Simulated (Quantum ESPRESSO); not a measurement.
# BaF2 (Frankdicksonite): zone-centre phonons, part 2 of 5

Aim: the zone-centre modes of BaF2 (Frankdicksonite).

Quantum ESPRESSO 7.5; DFT PBE, scalar-relativistic, plane waves, GBRV ultrasoft pseudopotentials.

So far. Step 2 (A first look): A gap of 6.8 eV opens on this mesh, so the crystal is taken as an insulator; the start stands at 2.0 GPa. Step 4 (Self-consistent run for the response): The cell stands at -0.018 GPa, close enough for phonons.

**5. Linear response at Γ**

At q = 0 one unit cell holds all displacements; symmetry groups them into irreducible representations that are solved one by one. The response to a field gives ε∞ and the Born charges, which polar modes need.

Input file ph.in:

```
phonons
&INPUTPH
  prefix = 'x'
  outdir = './tmp'
  fildyn = 'g.dyn'
  tr2_ph = 1.0d-18
  epsil  = .true.
/
0.000000000000 0.000000000000 0.000000000000
```

On the command line:

```bash
OMP_NUM_THREADS=1 mpirun -n 4 ph.x -nk 4 -in ph.in > ph.out
```

What it wrote:

```text
[banners, grids, parts of the stress and lines that vanish by symmetry left out]
[banner, memory and clock lines left out]
Program PHONON v.7.5

     ./tmp/x.save/

     IMPORTANT: XC functional enforced from input :
     Exchange-correlation= PBE
                           (   1   4   3   4   0   0   0)
     Any further DFT definition will be discarded
     Please, verify this is what you really want

     G-vector sticks info

     negative rho (up, down):  8.828E-02 0.000E+00
     Reading collected, re-writing distributed wavefunctions in ./tmp/

     Number and degeneracy of irreps per q-point
       N         xq(1)         xq(2)         xq(3)   N irreps
       1   0.000000000   0.000000000   0.000000000       3
        3   3   3

     Calculation of q =    0.0000000   0.0000000   0.0000000

     phonons

     bravais-lattice index     =            2
     lattice parameter (alat)  =      11.8516  a.u.
     unit-cell volume          =     416.1730 (a.u.)^3
     number of atoms/cell      =            3
     number of atomic types    =            2
     kinetic-energy cut-off    =      55.0000  Ry
     charge density cut-off    =     440.0000  Ry
     convergence threshold     =      1.0E-18
     beta                      =       0.7000
     number of iterations used =            4
     Exchange-correlation= PBE
                           (   1   4   3   4   0   0   0)

     celldm(1)=   11.85163  celldm(2)=    0.00000  celldm(3)=    0.00000
     celldm(4)=    0.00000  celldm(5)=    0.00000  celldm(6)=    0.00000

     crystal axes: (cart. coord. in units of alat)
               a(1) = ( -0.5000  0.0000  0.5000 )
               a(2) = (  0.0000  0.5000  0.5000 )
               a(3) = ( -0.5000  0.5000  0.0000 )

     reciprocal axes: (cart. coord. in units 2 pi/alat)
               b(1) = ( -1.0000 -1.0000  1.0000 )
               b(2) = (  1.0000  1.0000  1.0000 )
               b(3) = ( -1.0000  1.0000 -1.0000 )

     Atoms inside the unit cell:

     Cartesian axes

     site n.  atom      mass           positions (alat units)
        1  Ba    137.3270   tau(    1) = (    0.00000    0.00000    0.00000  )
        2  F      18.9984   tau(    2) = (   -0.75000    0.75000    0.75000  )
        3  F      18.9984   tau(    3) = (   -0.25000    0.25000    0.25000  )

     Computing dynamical matrix for
                    q = (   0.0000000   0.0000000   0.0000000 )

     49 Sym.Ops. (with q -> -q+G )

     G cutoff = 1565.4848  (  64767 G-vectors)     FFT grid: ( 60, 60, 60)
     G cutoff =  782.7424  (  22995 G-vectors)  smooth grid: ( 40, 40, 40)
     number of k points=    29
                       cart. coord. in units 2pi/alat
        k(    1) = (   0.0000000   0.0000000   0.0000000), wk =   0.0039062
        k(    2) = (  -0.1250000   0.1250000  -0.1250000), wk =   0.0312500
        k(    3) = (  -0.2500000   0.2500000  -0.2500000), wk =   0.0312500
        [... further k-points left out ...]

     PseudoPot. # 1 for Ba read from file:
     ./pseudo/Ba.upf
     Pseudo is Ultrasoft + core correction, Zval = 10.0
     Using radial grid of  907 points,  7 beta functions with:
                l(1) =   0
                l(2) =   0
                l(3) =   1
                l(4) =   1
                l(5) =   2
                l(6) =   2
                l(7) =   3
     Q(r) pseudized with  6 coefficients,  rinner =    1.700   1.700   1.700
                                                       1.700   1.700   1.700
                                                       1.700

     PseudoPot. # 2 for F  read from file:
     ./pseudo/F.upf
     Pseudo is Ultrasoft, Zval =  7.0
     Using radial grid of  799 points,  4 beta functions with:
                l(1) =   0
                l(2) =   0
                l(3) =   1
                l(4) =   1
     Q(r) pseudized with  8 coefficients,  rinner =    0.950   0.950   0.950

     Mode symmetry, O_h (m-3m)  point group:

     Electric field:
     Dielectric constant
     Born effective charges as d Force / d E

     Atomic displacements:
     There are    3 irreducible representations

     Representation     1      3 modes -  To be done

     Representation     2      3 modes -  To be done

     Representation     3      3 modes -  To be done

     Alpha used in Ewald sum =   2.8000

     negative rho (up, down):  8.828E-02 0.000E+00

     Electric Fields Calculation

      iter #   1   av.it.:   4.9
      thresh= 1.000E-02 alpha_mix =  0.700 |ddv_scf|^2 =  1.222E-08

      iter #   2   av.it.:  10.3
      thresh= 1.105E-05 alpha_mix =  0.700 |ddv_scf|^2 =  8.983E-10

      iter #   3   av.it.:  10.0
      thresh= 2.997E-06 alpha_mix =  0.700 |ddv_scf|^2 =  4.717E-11

      iter #   4   av.it.:   9.5
      thresh= 6.868E-07 alpha_mix =  0.700 |ddv_scf|^2 =  5.810E-13

      iter #   5   av.it.:   9.6
      thresh= 7.623E-08 alpha_mix =  0.700 |ddv_scf|^2 =  3.507E-15

      iter #   6   av.it.:  10.4
      thresh= 5.922E-09 alpha_mix =  0.700 |ddv_scf|^2 =  3.373E-17

      iter #   7   av.it.:   9.7
      thresh= 5.808E-10 alpha_mix =  0.700 |ddv_scf|^2 =  1.120E-18

      iter #   8   av.it.:  10.3
      thresh= 1.058E-10 alpha_mix =  0.700 |ddv_scf|^2 =  7.418E-21

     End of electric fields calculation

          Dielectric constant in cartesian axis

          (       2.328616134       0.000000000       0.000000000 )
          (       0.000000000       2.328616134      -0.000000000 )
          (       0.000000000      -0.000000000       2.328616134 )

          Effective charges (d Force / dE) in cartesian axis without acoustic sum rule applied (asr)

           atom    1  Ba    Mean Z*:        2.58226
      Ex  (        2.58226       -0.00000       -0.00000 )
      Ey  (       -0.00000        2.58226        0.00000 )
      Ez  (       -0.00000        0.00000        2.58226 )
           atom    2  F     Mean Z*:       -1.28953
      Ex  (       -1.28953       -0.00000       -0.00000 )
      Ey  (       -0.00000       -1.28953        0.00000 )
      Ez  (       -0.00000       -0.00000       -1.28953 )
           atom    3  F     Mean Z*:       -1.28953
      Ex  (       -1.28953       -0.00000       -0.00000 )
      Ey  (       -0.00000       -1.28953        0.00000 )
      Ez  (        0.00000        0.00000       -1.28953 )

          Effective charges Sum: Mean:        0.00319
              0.00319       -0.00000       -0.00000
             -0.00000        0.00319        0.00000
             -0.00000        0.00000        0.00319

          Effective charges (d Force / dE) in cartesian axis with asr applied:
           atom    1  Ba    Mean Z*:        2.58119
      E*x (        2.58119        0.00000       -0.00000 )
      E*y (        0.00000        2.58119        0.00000 )
      E*z (       -0.00000        0.00000        2.58119 )
           atom    2  F     Mean Z*:       -1.29060
      E*x (       -1.29060       -0.00000        0.00000 )
      E*y (        0.00000       -1.29060       -0.00000 )
      E*z (        0.00000       -0.00000       -1.29060 )
           atom    3  F     Mean Z*:       -1.29060
      E*x (       -1.29060       -0.00000        0.00000 )
      E*y (       -0.00000       -1.29060       -0.00000 )
      E*z (        0.00000       -0.00000       -1.29060 )

     Representation #   1 modes #   1   2   3

     Self-consistent Calculation

      iter #   1   av.it.:   5.3
      thresh= 1.000E-02 alpha_mix =  0.700 |ddv_scf|^2 =  2.531E-07

      iter #   2   av.it.:  10.5
      thresh= 5.031E-05 alpha_mix =  0.700 |ddv_scf|^2 =  8.764E-10

      iter #   3   av.it.:  10.0
      thresh= 2.960E-06 alpha_mix =  0.700 |ddv_scf|^2 =  1.566E-11

      iter #   4   av.it.:   9.9
      thresh= 3.957E-07 alpha_mix =  0.700 |ddv_scf|^2 =  7.294E-13

      iter #   5   av.it.:   8.9
      thresh= 8.540E-08 alpha_mix =  0.700 |ddv_scf|^2 =  2.861E-15

      iter #   6   av.it.:   9.8
      thresh= 5.349E-09 alpha_mix =  0.700 |ddv_scf|^2 =  1.290E-17

[...]
End of self-consistent calculation

     Convergence has been achieved

     Representation #   2 modes #   4   5   6

     Self-consistent Calculation

[...]
End of self-consistent calculation

     Convergence has been achieved

     Representation #   3 modes #   7   8   9

     Self-consistent Calculation

      iter #   1   av.it.:   5.0
      thresh= 1.000E-02 alpha_mix =  0.700 |ddv_scf|^2 =  6.292E-08

      iter #   2   av.it.:  10.2
      thresh= 2.508E-05 alpha_mix =  0.700 |ddv_scf|^2 =  3.819E-09

      iter #   3   av.it.:  10.0
      thresh= 6.180E-06 alpha_mix =  0.700 |ddv_scf|^2 =  1.141E-10

      iter #   4   av.it.:  10.0
      thresh= 1.068E-06 alpha_mix =  0.700 |ddv_scf|^2 =  4.252E-13

      iter #   5   av.it.:  10.1
      thresh= 6.520E-08 alpha_mix =  0.700 |ddv_scf|^2 =  1.452E-15

      iter #   6   av.it.:  10.3
      thresh= 3.810E-09 alpha_mix =  0.700 |ddv_scf|^2 =  4.376E-17

      iter #   7   av.it.:  10.4
      thresh= 6.615E-10 alpha_mix =  0.700 |ddv_scf|^2 =  9.364E-19

     End of self-consistent calculation

     Convergence has been achieved

     Number of q in the star =    1
     List of q in the star:
          1   0.000000000   0.000000000   0.000000000

          Dielectric constant in cartesian axis

          (       2.328616134       0.000000000       0.000000000 )
          (       0.000000000       2.328616134      -0.000000000 )
          (       0.000000000      -0.000000000       2.328616134 )

          Effective charges (d Force / dE) in cartesian axis without acoustic sum rule applied (asr)

           atom    1  Ba    Mean Z*:        2.58226
      Ex  (        2.58226       -0.00000       -0.00000 )
      Ey  (       -0.00000        2.58226        0.00000 )
      Ez  (       -0.00000        0.00000        2.58226 )
           atom    2  F     Mean Z*:       -1.28953
      Ex  (       -1.28953       -0.00000       -0.00000 )
      Ey  (       -0.00000       -1.28953        0.00000 )
      Ez  (       -0.00000       -0.00000       -1.28953 )
           atom    3  F     Mean Z*:       -1.28953
      Ex  (       -1.28953       -0.00000       -0.00000 )
      Ey  (       -0.00000       -1.28953        0.00000 )
      Ez  (        0.00000        0.00000       -1.28953 )

          Effective charges Sum: Mean:        0.00319
              0.00319       -0.00000       -0.00000
             -0.00000        0.00319        0.00000
             -0.00000        0.00000        0.00319

          Effective charges (d Force / dE) in cartesian axis with asr applied:
           atom    1  Ba    Mean Z*:        2.58119
      E*x (        2.58119        0.00000       -0.00000 )
      E*y (        0.00000        2.58119        0.00000 )
      E*z (       -0.00000        0.00000        2.58119 )
           atom    2  F     Mean Z*:       -1.29060
      E*x (       -1.29060       -0.00000        0.00000 )
      E*y (        0.00000       -1.29060       -0.00000 )
      E*z (        0.00000       -0.00000       -1.29060 )
           atom    3  F     Mean Z*:       -1.29060
      E*x (       -1.29060       -0.00000        0.00000 )
      E*y (       -0.00000       -1.29060       -0.00000 )
      E*z (        0.00000       -0.00000       -1.29060 )

     Diagonalizing the dynamical matrix

     q = (    0.000000000   0.000000000   0.000000000 )

 **************************************************************************
     freq (    1) =      -0.010088 [THz] =      -0.336488 [cm-1]
     freq (    2) =      -0.010088 [THz] =      -0.336488 [cm-1]
     freq (    3) =      -0.010088 [THz] =      -0.336488 [cm-1]
     freq (    4) =       4.992093 [THz] =     166.518287 [cm-1]
     freq (    5) =       4.992093 [THz] =     166.518287 [cm-1]
     freq (    6) =       4.992093 [THz] =     166.518287 [cm-1]
     freq (    7) =       6.924450 [THz] =     230.974792 [cm-1]
     freq (    8) =       6.924450 [THz] =     230.974792 [cm-1]
     freq (    9) =       6.924450 [THz] =     230.974792 [cm-1]
 **************************************************************************

     Mode symmetry, O_h (m-3m)  point group:

     freq (   1-   3) =         -0.3  [cm-1]   --> T_1u G_15  G_4- I
     freq (   4-   6) =        166.5  [cm-1]   --> T_1u G_15  G_4- I
     freq (   7-   9) =        231.0  [cm-1]   --> T_2g G_25' G_5+ R
```

Wall time 3.2 min (4 MPI ranks of Arm Neoverse V2, shared host); 13 min of CPU time.

This step gave:

```
miss of the charge sum rule                                       : 0.003200 e
largest acoustic frequency at the zone centre before the sum rule : -0.34 cm⁻¹
highest optical zone-centre mode (no LO-TO term)                  : 231.0 cm⁻¹
lowest optical zone-centre mode                                   : 166.5 cm⁻¹
mean high-frequency dielectric constant                           : 2.329
largest Born charge in size (third of the trace)                  : 2.582 e
```

Born charge (rows field, columns displacement), before the sum rule (e), principal values of the symmetric part by kind of site:

```tsv
atom	atoms with these values	low	middle	high	mean
Ba1	1	2.58	2.58	2.58	2.58
F2	2	-1.29	-1.29	-1.29	-1.29
```

In full for Ba1:

```
2.58 0.00 0.00
0.00 2.58 0.00
0.00 0.00 2.58
```

High-frequency dielectric tensor:

```
2.33 0.00 0.00
0.00 2.33 0.00
0.00 0.00 2.33
```

The acoustic modes at Γ come out as far as 0.3 cm⁻¹ from zero, where they should vanish, a small numerical error; the Born charges miss their sum rule by 0.0032 e, which is good.

**6. Zone-centre analysis**

A rigid shift of the crystal must cost nothing, but grids and finite bases break this; the acoustic sum rule is imposed before the matrix is diagonalised again. With Born charges the intensities follow, and the static dielectric tensor.

Input file dynmat.in:

```
&INPUT
  fildyn = 'g.dyn'
  asr    = 'simple'
  fileig = 'dynmat.eig'
  lperm  = .true.
/
```

On the command line:

```bash
dynmat.x -in dynmat.in > dynmat.out
```

What it wrote:

```text
[banner, memory and clock lines left out]
Program DYNMAT v.7.5

     Reading Dynamical Matrix from file g.dyn
     ...Force constants read
     ...epsilon and Z* read
     A direction for q was not specified:TO-LO splitting will be absent

     Polarizability (A^3 units)
     multiply by 0.693062 for Clausius-Mossotti correction
         6.520290    0.000000    0.000000
         0.000000    6.520290   -0.000000
         0.000000   -0.000000    6.520290

     IR activities are in (D/A)^2/amu units

# mode   [cm-1]    [THz]      IR
    1     -0.00   -0.0000    0.0000
    2     -0.00   -0.0000    0.0000
    3     -0.00   -0.0000    0.0000
    4    166.51    4.9919    5.1647
    5    166.51    4.9919    5.1647
    6    166.51    4.9919    5.1647
    7    230.97    6.9243    0.0000
    8    230.97    6.9243    0.0000
    9    230.97    6.9243    0.0000

Electronic dielectric permittivity tensor (relative, adimensional)
         2.328616    0.000000    0.000000
         0.000000    2.328616   -0.000000
         0.000000   -0.000000    2.328616

 ... with zone-center polar mode contributions
         8.770794    0.000000    0.000000
         0.000000    8.770794   -0.000000
         0.000000   -0.000000    8.770794

[end of the log left out, with the tail of the file of modes that dynmat.x writes under the same name]
```

Wall time 0.47 s (1 thread).

Numbers from this step:

- mean static dielectric constant: 8.771

Unit eigenvectors of the mass-weighted matrix after the sum rule; no LO-TO term. Modes at Γ, with each element's share of the kinetic energy:

```tsv
mode	frequency (cm⁻¹)	symmetry	Ba %	F %
1	0.0	acoustic	78	22
2	0.0	acoustic	78	22
3	0.0	acoustic	78	22
4	166.5	T1u	22	78
5	166.5	T1u	22	78
6	166.5	T1u	22	78
7	231.0	T2g	0	100
8	231.0	T2g	0	100
9	231.0	T2g	0	100
```

Displacements in mode 6 (166.5 cm⁻¹), the largest set to 1:
```
Ba1  0.13 -0.21 -0.28
F2  -0.45  0.75  1.00
F3  -0.45  0.75  1.00
```

Displacements in mode 9 (231.0 cm⁻¹), the largest set to 1:
```
Ba1  0.00  0.00  0.00
F2  -0.28  1.00  0.00
F3   0.28 -1.00  0.00
```

Degenerate modes summed, no LO-TO term. Infrared lines, with heights relative to the strongest:

```tsv
position (cm⁻¹)	lines merged	label	IR intensity, relative
167	3	T1u	100
231	3	T2g	0.0
```

Static dielectric tensor (ions relaxed, fixed cell):

```
8.77 0.00 0.00
0.00 8.77 0.00
0.00 0.00 8.77
```

The rule moves no optical mode by more than 0.1 cm⁻¹.

(Part 2 of 5 ends here.)

[Host names and launcher messages were left out of these logs when they were recorded.]

[Logs are printed without paths, hosts, clocks, repeated set-up lines and the standing remarks that a program may print on its own settings, such as how far it seeks lower states.]

[Hosts, paths, dates, database ids (printed as entryN), source tags and the programs' standing remarks are cut or masked in the printed files.]
